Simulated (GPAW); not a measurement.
# How little is enough? Convergence of the optics of LiBr

Numerical settings are varied one series at a time, to find where the response of LiBr stops changing and what that costs.

Program: GPAW 26.7.0. Level of theory: DFT, PBE, plane-wave PAW (GPAW data sets), scalar-relativistic, RPA, optical limit. Results are calculated unless marked as measured.

### 1. The starting structure

The structure is cubic, space group Fm-3m (No. 225). Conventional cell: a = 5.501 Å, b = 5.501 Å, c = 5.501 Å, α = 90.00°, β = 90.00°, γ = 90.00°. Nearest to Br lie 6 Li at 2.75 Å. Nearest to Li lie 6 Br at 2.75 Å. Farther neighbours and most contacts between anions are not listed.

Structure file:

```cif
data_structure
_symmetry_space_group_name_H-M 'P 1'
_symmetry_Int_Tables_number 1
_cell_length_a 3.8900
_cell_length_b 3.8900
_cell_length_c 3.8900
_cell_angle_alpha 60.000
_cell_angle_beta 60.000
_cell_angle_gamma 60.000
_cell_volume 41.62
loop_
_atom_site_label
_atom_site_type_symbol
_atom_site_fract_x
_atom_site_fract_y
_atom_site_fract_z
_atom_site_occupancy
Br1 Br 0.50000 0.50000 0.50000 1
Li2 Li 0.00000 0.00000 0.00000 1
```

### 2. Ground state

First the ground state: is it a metal or has it a gap?

Contents of gs.py:

```python
from ase import Atoms
from ase.dft.bandgap import bandgap
from gpaw import GPAW, PW, FermiDirac

atoms = Atoms(['Br', 'Li'],
              cell=[[0.000000000000, 2.750650000000, 2.750650000000],
                    [2.750650000000, 0.000000000000, 2.750650000000],
                    [2.750650000000, 2.750650000000, 0.000000000000]],
              scaled_positions=[[0.500000000000, 0.500000000000, 0.500000000000],
                                [0.000000000000, 0.000000000000, 0.000000000000]],
              pbc=[True, True, True])
atoms.calc = GPAW(mode=PW(500), xc='PBE', kpts={'size': (7, 7, 7), 'gamma': True},
                  occupations=FermiDirac(0.05), maxiter=150, txt='gs.txt')
print('energy (eV)', atoms.get_potential_energy())
print('Fermi level (eV)', atoms.calc.get_fermi_level())
print('valence electrons', atoms.calc.get_number_of_electrons())
print('gap (eV)', bandgap(atoms.calc, output=None)[0])
print('direct gap (eV)', bandgap(atoms.calc, direct=True, output=None)[0])
atoms.calc.write('gs.gpw')
```

Run with:

```
$ OMP_NUM_THREADS=1 python gs.py
```

Numbers of over 12 decimals in the logs are rounded to 6 here.

What it wrote:

```text
__  _  _
 | _ |_)|_||  |
 |__||  | ||/\| - 26.7.0

Versions:
  Python: 3.12.14
  ASE:    3.29.0
  Numpy:  2.5.5
  Scipy:  1.18.1
  Libxc:  7.0.0

Input parameters:
  mode=PW(ecut=500.0),
  kpts=MonkhorstPack(size=(7, 7, 7), gamma=True),
  maxiter=150,
  occupations=Occupations(name='fermi-dirac', width=0.05, fixmagmom=False),
  xc=XC(name='PBE')

Diagonalizing LCAO Hamiltonian
Converting LCAO to pw mode

[...]
|          1 |         0.844 |     2.000 |
|          2 |         0.844 |     2.000 |
[...]
|          6 |        13.126 |     0.000 |
|          7 |        13.126 |     0.000 |

Gap: 4.936 eV
Transition (v -> c):
  (s=0, k=0, n=3, [0.00, 0.00, 0.00]) -> (s=0, k=0, n=4, [0.00, 0.00, 0.00])
No difference between direct/indirect transitions

--- standard output ---
energy (eV) -6.608562
Fermi level (eV) 3.111678
valence electrons 8.0
gap (eV) 4.936329
direct gap (eV) 4.936329
[key lines of the parts left out:]
Converged in 7 steps
Free energy:      -6.608562
dipole moment: (-3.170406, -3.170406, -3.170406)  # |e|*Ang
```

Run time: 4.6 s. Hardware: 1 thread of Arm Neoverse V1, shared host; peak memory 0.15 GiB.

There is a gap, 4.94 eV on this mesh (points off the mesh can give less), so no carriers' term is needed.

### 3. Bands for the response

The response needs many more empty bands than the density does.

Contents of nscf.py:

```python
from ase.dft.bandgap import bandgap
from gpaw import GPAW, FermiDirac

calc = GPAW('gs.gpw').fixed_density(kpts={'size': (11, 11, 11), 'gamma': True}, nbands=44, convergence={'bands': 38},
                                    occupations=FermiDirac(0.001), txt='nscf.txt')
print('gap (eV)', bandgap(calc, output=None)[0])
print('direct gap (eV)', bandgap(calc, direct=True, output=None)[0])
print('top band over the Fermi level (eV)', min(calc.get_eigenvalues(kpt=k)[37] for k in range(len(calc.get_ibz_k_points()))) - calc.get_fermi_level())
calc.write('full.gpw', mode='all')
```

Run with:

```
$ OMP_NUM_THREADS=1 python nscf.py
```

What it wrote:

```text
Diagonalizing LCAO Hamiltonian
Converting LCAO to pw mode
convergence criteria:
- Maximum integral of absolute [eigenst]ate change: 4e-08 eV^2 / valence electron
maximum number of iterations: 150

SCF iterations
|iter     |      energy | eigst |  dens |
|iter:   1||             | +4.05 |       |
|iter:   2||             | +2.71 |       |
|iter:   3||             | +1.68 |       |
[...]
|iter:  13||             | -6.80 |       |
|iter:  14||             | -7.38 |       |
|iter:  15||             | -7.88c|       |
SCF steps: 15
  __  _  _
 | _ |_)|_||  |
 |__||  | ||/\| - 26.7.0

Versions:
  Python: 3.12.14
  ASE:    3.29.0
  Numpy:  2.5.5
  Scipy:  1.18.1
  Libxc:  7.0.0

Input parameters:
  mode=PW(ecut=500.0),
  convergence={'bands': 38},
  gpts=array([21, 21, 21]),
  kpts=MonkhorstPack(size=(11, 11, 11), gamma=True),
  maxiter=150,
  nbands=44,
  occupations=Occupations(name='fermi-dirac', width=0.001, fixmagmom=False),
  parallel={},
  xc=XC(name='PBE')

--- standard output ---
gap (eV) 4.930098
direct gap (eV) 4.936329
top band over the Fermi level (eV) 43.201529
```

Wall time 78 s (1 thread); peak memory 0.2 GiB.

### 4. Dielectric function, RPA

Local fields let the induced charge screen the field inside the cell, which as a rule lowers ε, most along directions where the density is uneven.

Contents of df.py:

```python
from gpaw.response.df import DielectricFunction

df = DielectricFunction('full.gpw', frequencies={'type': 'nonlinear', 'domega0': 0.03, 'omega2': 8},
                        ecut=60,
                        eta=0.15,
                        nbands=38,
                        txt='df.txt')
for direction in ['x']:
    df.get_dielectric_function(xc='RPA', direction=direction, filename=f'df_{direction}.csv')
```

Run with:

```
$ OMP_NUM_THREADS=1 python df.py
```

What it wrote:

```text
Using integrator: PointIntegrator
NonLinearFrequencyDescriptor(from 0.000 to 63.145 eV, 494 points)
Nonperiodic BCs:  [False False False]
Using integrator: PointIntegrator
NonLinearFrequencyDescriptor(from 0.000 to 63.145 eV, 494 points)
Nonperiodic BCs:  [False False False]

Calculating chi0 body with:
    Ground state adapter containing:
    Number of spins: 1
    Number of kpoints: 1331
    Number of irreducible kpoints: 56
    Number of completely occupied states: 4
    Number of partially occupied states: 4

    Linear response parametrization:
    q_c: [0.0, 0.0, 0.0]
[...]
Calculating chi0 optical extensions with:
    Ground state adapter containing:
    Number of spins: 1
    Number of kpoints: 1331
    Number of irreducible kpoints: 56
    Number of completely occupied states: 4
    Number of partially occupied states: 4

    Linear response parametrization:
    Number of frequency points: 494
    Planewave cutoff: 60.0
    Number of bands: 38
    Number of planewaves: 59
    Broadening (eta): 0.15
Integrating chi0 head and wings.

Symmetries of q_c:
    Direct symmetries (Uq -> q): 48
    Indirect symmetries (TUq -> q): 0
In total 48 allowed symmetries.

56 groups of equivalent kpoints. 95.792637% reduction.

Integral kind: spectral function wings
```

The job ended after 7.9 s (1 thread; peak memory 0.27 GiB).

The Im ε, E ∥ x has structure finer than the step of the table below, so its rows give means over 0.5 eV, whole bins alone (the curve runs from 0 to 15.0 eV). Peaks (eV: height): 7.04: 4.55, 7.79: 6.07, 8.89: 4.21.

Values under the direct gap are tails of Lorentzian lines. Table of Im ε, E ∥ x by photon energy; means over each step:

```csv
photon energy (eV),"Im ε, E ∥ x"
0.5,0.00455
1.0,0.00937
1.5,0.0147
2.0,0.0211
2.5,0.0290
3.0,0.0397
3.5,0.0551
4.0,0.0806
4.5,0.137
5.0,0.373
5.5,0.925
6.0,2.26
6.5,3.60
7.0,3.82
7.5,4.70
8.0,4.21
8.5,3.21
9.0,3.96
9.5,3.56
10.0,3.51
10.5,3.15
11.0,3.30
11.5,2.74
12.0,2.62
12.5,1.64
13.0,1.21
13.5,0.900
14.0,0.702
14.5,0.686
```

### 5. K-mesh of the sum at mesh points

A plain sum over mesh points converges slowly, because sharp features of the joint density of states are sampled at few places.

Edit df.py of step 4 so:

```diff
@@ -5,3 +5,3 @@
                         eta=0.15,
-                        nbands=38,
+                        nbands=26,
                         txt='df.txt')
```

Each run of this series follows a band step on its own mesh, and only the first axis is run.

```csv
k-mesh of the sum at mesh points,"electronic dielectric constant ε∞, mean over x, y and z (by symmetry where fewer were run)",against the last (%),curve against the last (%),time,memory (GiB)
4×4×4,3.293,+5.52,46.3,8.9 s,0.26
6×6×6,3.136,+0.50,20.7,15 s,0.26
8×8×8,3.121,+0.00,13.6,25 s,0.26
11×11×11,3.121,+0.00,0.0,85 s,0.27
```

The curve's departure is the area between Im ε of a run and of the last, over the area under the last, as far as both reach. Times are for 1 thread of Arm Neoverse V1, shared host, the bands' step included.

The Im ε has structure finer than the step of the table below, so its rows give means over 0.5 eV, whole bins alone (the curve runs from 0 to 15.0 eV). Peaks (eV: height): 4×4×4 6.12: 7.65, 7.61: 9.86, 9.42: 3.10, 11.48: 7.11; 8×8×8 6.07: 2.96, 6.66: 4.35, 7.67: 5.50, 9.75: 4.18, 10.59: 3.83; 11×11×11 7.04: 4.55, 7.79: 6.07, 8.89: 4.21.

The runs together. Im ε against photon energy; means over each step:

```csv
photon energy (eV),4×4×4,8×8×8,11×11×11
0.5,0.00558,0.00456,0.00455
1.0,0.0115,0.00939,0.00937
1.5,0.0183,0.0148,0.0147
2.0,0.0266,0.0212,0.0211
2.5,0.0374,0.0292,0.0290
3.0,0.0529,0.0399,0.0397
3.5,0.0781,0.0557,0.0551
4.0,0.130,0.0821,0.0806
4.5,0.343,0.148,0.137
5.0,1.16,0.368,0.373
5.5,1.20,0.987,0.925
6.0,5.66,2.36,2.26
6.5,2.07,3.30,3.60
7.0,2.69,3.97,3.82
7.5,7.61,4.71,4.70
8.0,4.05,3.98,4.21
8.5,2.69,3.72,3.21
9.0,2.68,3.68,3.96
9.5,2.78,3.76,3.56
10.0,2.33,2.94,3.51
10.5,1.97,3.40,3.15
11.0,3.06,3.12,3.30
11.5,6.01,3.22,2.74
12.0,2.11,2.26,2.62
12.5,1.78,1.83,1.64
13.0,1.40,1.15,1.21
13.5,0.943,0.784,0.900
14.0,0.769,0.794,0.702
14.5,0.771,0.761,0.686
```

From 6×6×6 on, the result stays within 1 % of the last run, at 18 % of its time. The curve still moves by 14 % between the last two runs.

### 6. Number of bands

Each empty band adds transitions at higher energy and a little to the static response.

Edit df.py of step 5 so:

```diff
@@ -5,3 +5,3 @@
                         eta=0.15,
-                        nbands=26,
+                        nbands=7,
                         txt='df.txt')
```

The other runs of the series differ from it in this setting alone.

```csv
number of bands,"electronic dielectric constant ε∞, mean over x, y and z (by symmetry where fewer were run)",against the last (%),time,memory (GiB)
7 bands,2.957,-5.25,81 s,0.24
9 bands,3.082,-1.25,81 s,0.24
14 bands,3.111,-0.32,82 s,0.25
24 bands,3.118,-0.08,84 s,0.26
38 bands,3.121,+0.00,85 s,0.27
```

Times are for 1 thread of Arm Neoverse V1, shared host, the bands' step included.

The runs together. The Im ε by photon energy; read off at these points:

```csv
photon energy (eV),7 bands,14 bands,38 bands
0.00,0,0,0
0.25,0.00227,0.00224,0.00226
0.50,0.00456,0.00452,0.00454
0.75,0.00693,0.00685,0.00689
1.00,0.00939,0.00929,0.00934
1.25,0.0120,0.0119,0.0119
1.50,0.0148,0.0146,0.0147
1.75,0.0178,0.0176,0.0177
2.00,0.0211,0.0209,0.0210
2.25,0.0249,0.0246,0.0247
2.50,0.0291,0.0288,0.0289
2.75,0.0340,0.0336,0.0338
3.00,0.0397,0.0393,0.0395
3.25,0.0466,0.0461,0.0463
3.50,0.0551,0.0545,0.0548
3.75,0.0659,0.0651,0.0655
4.00,0.0801,0.0793,0.0796
4.25,0.100,0.0993,0.0997
4.50,0.132,0.131,0.132
4.75,0.200,0.199,0.199
5.00,0.342,0.341,0.342
```

From 14 bands on, the result stays within 1 % of the last run, at 96 % of its time.

### 7. Local-field cutoff

This series holds local fields. The dielectric matrix grows with this cutoff, and its cost grows faster.

Contents of df.py:

```python
from gpaw.response.df import DielectricFunction

df = DielectricFunction('full.gpw', frequencies={'type': 'nonlinear', 'domega0': 0.03, 'omega2': 8},
                        ecut=10,
                        eta=0.15,
                        nbands=38,
                        txt='df.txt')
for direction in ['x']:
    df.get_dielectric_function(xc='RPA', direction=direction, filename=f'df_{direction}.csv')
```

The other runs of the series differ from it in this setting alone.

```csv
local-field cutoff,"electronic dielectric constant ε∞, mean over x, y and z (by symmetry where fewer were run)",against the last (%),main peak (eV),curve against the last (%),time,memory (GiB)
10 eV,3.711,+19.15,7.70,39.4,84 s,0.19
20 eV,3.144,+0.94,7.75,4.6,85 s,0.2
40 eV,3.138,+0.75,7.78,2.9,85 s,0.2
60 eV,3.121,+0.20,7.81,0.4,85 s,0.27
100 eV,3.116,+0.03,7.82,0.1,88 s,0.47
150 eV,3.115,+0.00,7.82,0.0,92 s,0.82
```

Times are for 1 thread of Arm Neoverse V1, shared host, the bands' step included.

The Im ε has structure finer than the step of the table below, so its rows give means over 0.5 eV, whole bins alone (the curve runs from 0 to 15.0 eV). Peaks (eV: height): 10 eV 7.04: 6.00, 7.73: 8.33, 8.83: 7.90; 60 eV 7.04: 4.55, 7.79: 6.07, 8.89: 4.21; 150 eV 7.04: 4.52, 7.79: 6.08, 8.89: 4.22.

The runs together. Table of Im ε by photon energy; means over each step:

```csv
photon energy (eV),10 eV,60 eV,150 eV
0.5,0.00614,0.00455,0.00453
1.0,0.0126,0.00937,0.00931
1.5,0.0199,0.0147,0.0146
2.0,0.0284,0.0211,0.0209
2.5,0.0391,0.0290,0.0288
3.0,0.0532,0.0397,0.0394
3.5,0.0737,0.0551,0.0547
4.0,0.107,0.0806,0.0799
4.5,0.178,0.137,0.136
5.0,0.460,0.373,0.367
5.5,1.15,0.925,0.909
6.0,2.92,2.26,2.22
6.5,4.53,3.60,3.55
7.0,5.08,3.82,3.80
7.5,7.03,4.70,4.67
8.0,5.42,4.21,4.23
8.5,6.28,3.21,3.22
9.0,7.20,3.96,3.97
9.5,5.93,3.56,3.56
10.0,4.66,3.51,3.51
10.5,3.98,3.15,3.15
11.0,3.08,3.30,3.30
11.5,2.21,2.74,2.75
12.0,1.76,2.62,2.63
12.5,1.15,1.64,1.65
13.0,0.922,1.21,1.21
13.5,0.839,0.900,0.898
14.0,0.693,0.702,0.700
14.5,0.751,0.686,0.685
```

From 20 eV on, the result stays within 1 % of the last run, at 92 % of its time. The whole curve is within 5 % from 20 eV on. The first run holds no local fields at all, since the cutoff lies under the shortest reciprocal vector.

### 8. Outcome

```yaml
k_mesh_of_the_sum_at_mesh_points: 6×6×6 (3.136, 15 s)
number_of_bands: 14 bands (3.111, 82 s)
local_field_cutoff: 20 eV (3.144, 85 s)
```

What this shows: Settings that hold the static response within 1 %: local-field cutoff: 20 eV; k-mesh of the sum at mesh points: 6×6×6; number of bands: 14 bands. The static response is most sensitive to the local-field cutoff, where the cheapest run is off by 19.2 %. For the whole curve within 5 %: local-field cutoff: 20 eV. Converging each setting alone doesn't prove that they hold together. Convergence concerns the numerics only. Excitons and phonon-assisted transitions are missing; PBE gaps are as a rule too small, which pulls the onset down and ε∞ up. The sum runs over mesh points, so small or evenly spaced maxima can still be ripples of the mesh.

[Machine, clock and banner lines and Python warnings are left out of the logs.]

[Logs are printed without paths, hosts, clocks, repeated set-up lines and the standing remarks that a program may print on its own settings, such as how far it seeks lower states.]

[Hosts, paths, dates, database ids (printed as entryN), source tags and the programs' standing remarks are cut or masked in the printed files.]
